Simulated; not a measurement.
# One crystal, many levels of theory: AlH3 (R-3c), part 2 of 2

What gap does each level of theory give for AlH3 (R-3c), and in what time?

Density functionals, hybrids and G0W0, plane waves, PAW. Known limits of the many-body steps: finite bands, screening cutoff and k mesh; no spin-orbit coupling in G0W0.

So far. Step 8 (G0W0@PBE, 4×4×4 mesh, 433 empty bands, screening to 200 …): Over 11 of 13 irreducible mesh points the G0W0 gap is 4.449 eV, from k = (0.000, -0.500, -0.500) to k = Γ. The PBE gap of this run on the mesh is 2.305 eV. Other states bound it: the two that bound the G0W0 gap lie 2.327 eV apart in PBE, so state for state the correction is 4.449 − 2.327 = +2.122 eV, while gap against gap it is 4.449 − 2.305 = +2.144 eV.

In doubt: masses and optical values from hybrid runs of this build are listed as unsure (step 9), which bears on the screening that GW takes from such a start.

### 10. G0W0@LDA, 4×4×4 mesh, 433 empty bands, screening to 200 eV

This step: G0W0 on LDA, plane waves, PAW.

input.yaml

```yaml
crystal:
  lattice:
    - [2.22465, 1.2844022764, 3.9345666667]
    - [-2.22465, 1.2844022764, 3.9345666667]
    - [0.0, -2.5688045527, 3.9345666667]
  atoms:
    - { symbol: Al, position: [0.0, 0.0, 0.0] }
    - { symbol: Al, position: [0.5, 0.5, 0.5] }
    - { symbol: H, position: [0.878, 0.622, 0.25] }
    - { symbol: H, position: [0.25, 0.878, 0.622] }
    - { symbol: H, position: [0.622, 0.25, 0.878] }
    - { symbol: H, position: [0.122, 0.378, 0.75] }
    - { symbol: H, position: [0.75, 0.122, 0.378] }
    - { symbol: H, position: [0.378, 0.75, 0.122] }
kpoints:
  mp_grid: { grid: [4, 4, 4] }
hamiltonian:
  xc: lda
scf:
  occupations: { method: fixed }
gw:
  n_empty_bands: 433
  ecut_chi: 200.0
  qp_bands: [v2, c2]
  qp_kpoints: band_edges
  screening: { model: contour_deformation }
```

On the command line:

```console
$ dft run input.yaml --threads 3 --pin off --max-ram 64512MiB --backend cuda --events-out ev --progress --plain --runs-dir out --devices 1 --max-vram 24GiB  # rebuilt from the run's record
```

Elapsed: 7.9 s, on 1 × NVIDIA H100 80GB HBM3 (shared by 3 runs) with 3 threads of AMD EPYC 7R13 (Zen 3), shared host; peak memory 1.6 GiB; 13 s of CPU time.

This step gave:

- bands summed: 439
- RPA ε∞ on this mesh (eigenvalues): 4.494, 4.494, 4.744
- plane waves in the screening matrix: 429
- G0W0 gap over the corrected points: 4.244 eV
- k of the valence top: 0, -0.5, -0.5
- k of the conduction bottom: 0, 0, 0
- starting gap on the mesh: 1.964 eV
- Z at the valence top: 0.7724
- Z at the conduction bottom: 0.7978
- least direct G0W0 gap over the corrected points: 4.341 eV

Over 11 of 13 irreducible mesh points the G0W0 gap is 4.244 eV, from k = (0.000, -0.500, -0.500) to k = Γ. The LDA gap of this run on the mesh is 1.964 eV. Other states bound it: the two that bound the G0W0 gap lie 2.017 eV apart in LDA, so state for state the correction is 4.244 − 2.017 = +2.227 eV, while gap against gap it is 4.244 − 1.964 = +2.280 eV. G0W0@LDA against G0W0@HSE06 with 439 bands: 4.244 − 5.041 = −0.797 eV, with the same mesh, files and cutoffs, and both edges at the same k points.

### 11. The ladder

Each gap is the least one over the points named; times are wall times on shared hosts, not benchmarks. A G0W0 time includes the run's own self-consistent start. Runs with listed points see these and the mesh alone, so an edge that moves elsewhere is missed. Rows marked * are further runs, not shown as steps, whose inputs differ from the G0W0 step on the same start in the columns given; solver thresholds can differ too.

```csv
level,mesh,"files, cutoff","bands summed, screening",points,gap (eV),valence top,conduction bottom,least direct gap (eV),time
LDA,6×6×6,"soft_2 PAW, 420 eV",-,mesh and listed points,1.954,"(0.566, 0.000, 0.434)",Γ,2.014,1.7 s
PBE,6×6×6,"soft_2 PAW, 420 eV",-,mesh and path,2.289,"(0.566, 0.000, 0.434)",Γ,2.374,6 s
r2SCAN,6×6×6,"soft_2 PAW, 500 eV",-,mesh and listed points,2.944,"(0.566, 0.000, 0.434)",Γ,3.047,9.6 s
HSE06,4×4×4,"soft_2 PAW, 420 eV",-,mesh and listed points,3.391,"(0.566, 0.000, 0.434)",Γ,3.506,24 s
PBE0,4×4×4,"soft_2 PAW, 420 eV",-,mesh and listed points,4.122,"(0.566, 0.000, 0.434)",Γ,4.234,7.8 s
DDH-PBE0,4×4×4,"soft_2 PAW, 420 eV",-,mesh and listed points,3.922,"(0.566, 0.000, 0.434)",Γ,4.032,20 s
G0W0@PBE*,4×4×4,"soft_2 PAW, 420 eV","159, 100 eV",11 of 13 irreducible mesh points,4.333,"(0.000, 0.250, 0.250)",Γ,4.422,3.7 s
G0W0@PBE,4×4×4,"soft_2 PAW, 420 eV","439, 200 eV",11 of 13 irreducible mesh points,4.449,"(0.000, -0.500, -0.500)",Γ,4.546,14 s
G0W0@HSE06,4×4×4,"soft_2 PAW, 420 eV","439, 200 eV",11 of 13 irreducible mesh points,5.041,"(0.000, -0.500, -0.500)",Γ,5.161,23 s
G0W0@LDA,4×4×4,"soft_2 PAW, 420 eV","439, 200 eV",11 of 13 irreducible mesh points,4.244,"(0.000, -0.500, -0.500)",Γ,4.341,7.9 s
```

### 12. Outcome

* LDA, over mesh and listed points: 1.954 eV
* PBE, over mesh and path: 2.289 eV
* r2SCAN, over mesh and listed points: 2.944 eV
* HSE06, over mesh and listed points: 3.391 eV
* PBE0, over mesh and listed points: 4.122 eV
* DDH-PBE0, over mesh and listed points: 3.922 eV
* G0W0@PBE (439 bands, 4×4×4), over 11 of 13 irreducible mesh points: 4.449 eV
* G0W0@HSE06, over 11 of 13 irreducible mesh points: 5.041 eV
* G0W0@LDA, over 11 of 13 irreducible mesh points: 4.244 eV
* known limits: finite bands, screening cutoff and k mesh; no spin-orbit coupling in G0W0

What this shows: The rows run from 1.954 eV (LDA) to 5.041 eV (G0W0@HSE06). They differ in mesh, plane-wave cutoff, bands and screening cutoff of G0W0 and the points over which the gap was sought as well as in level, so only pairs that share these are like for like. PBE against LDA: 2.289 − 1.954 = +0.335 eV, with the same mesh, files and cutoff, and both edges at the same k points. PBE0 against HSE06: 4.122 − 3.391 = +0.731 eV, with the same mesh, files and cutoff, and both edges at the same k points. DDH-PBE0 against PBE0: 3.922 − 4.122 = −0.200 eV, with the same mesh, files and cutoff, and both edges at the same k points. G0W0@HSE06 against G0W0@PBE with 439 bands: 5.041 − 4.449 = +0.592 eV, with the same mesh, files and cutoffs, and both edges at the same k points. G0W0@LDA against G0W0@HSE06 with 439 bands: 4.244 − 5.041 = −0.797 eV, with the same mesh, files and cutoffs, and both edges at the same k points. The dielectric-dependent hybrid took 0.224 of exact exchange, against 0.25 in PBE0. G0W0@PBE (439 bands, 4×4×4) moves the gap of its own start on the mesh by 4.449 − 2.305 = +2.144 eV, with other states at the edges (they lie 2.327 eV apart at the start). Over mesh and path, PBE puts the valence top at k = (0.566, 0.000, 0.434), where no G0W0 correction was computed. The G0W0 gap over the whole zone is therefore not known from this run; at its settings it can only be equal to or under the 4.449 eV found, and no correction is carried over from another point. For the start itself the gap is 2.289 eV over mesh and path and 2.305 eV on the mesh of the G0W0 run, in runs that differ in mesh (6×6×6 and 4×4×4). G0W0@HSE06 moves the gap of its own start on the mesh by 5.041 − 3.414 = +1.627 eV, between the same two levels. Over mesh and listed points, HSE06 puts the valence top at k = (0.566, 0.000, 0.434), where no G0W0 correction was computed. The G0W0 gap over the whole zone is therefore not known from this run; at its settings it can only be equal to or under the 5.041 eV found, and no correction is carried over from another point. For the start itself the gap is 3.391 eV over mesh and listed points and 3.414 eV on the mesh of the G0W0 run. G0W0@LDA moves the gap of its own start on the mesh by 4.244 − 1.964 = +2.280 eV, with other states at the edges (they lie 2.017 eV apart at the start). Over mesh and listed points, LDA puts the valence top at k = (0.566, 0.000, 0.434), where no G0W0 correction was computed. The G0W0 gap over the whole zone is therefore not known from this run; at its settings it can only be equal to or under the 4.244 eV found, and no correction is carried over from another point. For the start itself the gap is 1.954 eV over mesh and listed points and 1.964 eV on the mesh of the G0W0 run, in runs that differ in mesh (6×6×6 and 4×4×4). For G0W0@PBE: from 159 bands and 100 eV to 439 bands and 200 eV the gap moves by 4.449 − 4.333 = +0.116 eV; bands and screening cutoff rise together, so their parts are not told apart. The states that bound the gap change along the series, so no limit is drawn and it is not known. The other G0W0 rows are shown at one basis each (439 bands), so their distance from the limit is not known here. The G0W0 runs are scalar-relativistic. No pair of G0W0 runs that differ in the mesh alone is shown (4×4×4 is a supercell whose nearest images lie 18 Å apart), so the error from the mesh is not known here. G0W0 is shown with one set of atomic data (soft_2 PAW), so the error from the files is not known here.

[Paths, hosts, dates, memory and timing lines, banners, echoed tables and standing remarks are left out of the program output.]

[Logs are printed without paths, hosts, clocks, repeated set-up lines and the standing remarks that a program may print on its own settings, such as how far it seeks lower states.]

[Runs of the session that timed out or met a known fault of the program may be left out.]

[Cells called generated may have been cut or substituted from an entry of the Crystallography Open Database or the Materials Project.]

[Hosts, paths, dates, database ids (printed as entryN), source tags and the programs' standing remarks are cut or masked in the printed files.]

[Where an RPA ε∞ is given, it is that of the G0W0 mesh and is not shown converged in it. Names of k-points follow the symmetry that the program found, which can be lower than the space group named. Band edges on a path are those of the sampled points; other points can move an edge, and change direct to indirect where valleys lie close.]

[Hybrid gaps are those of their k-mesh and are not shown converged in it.]
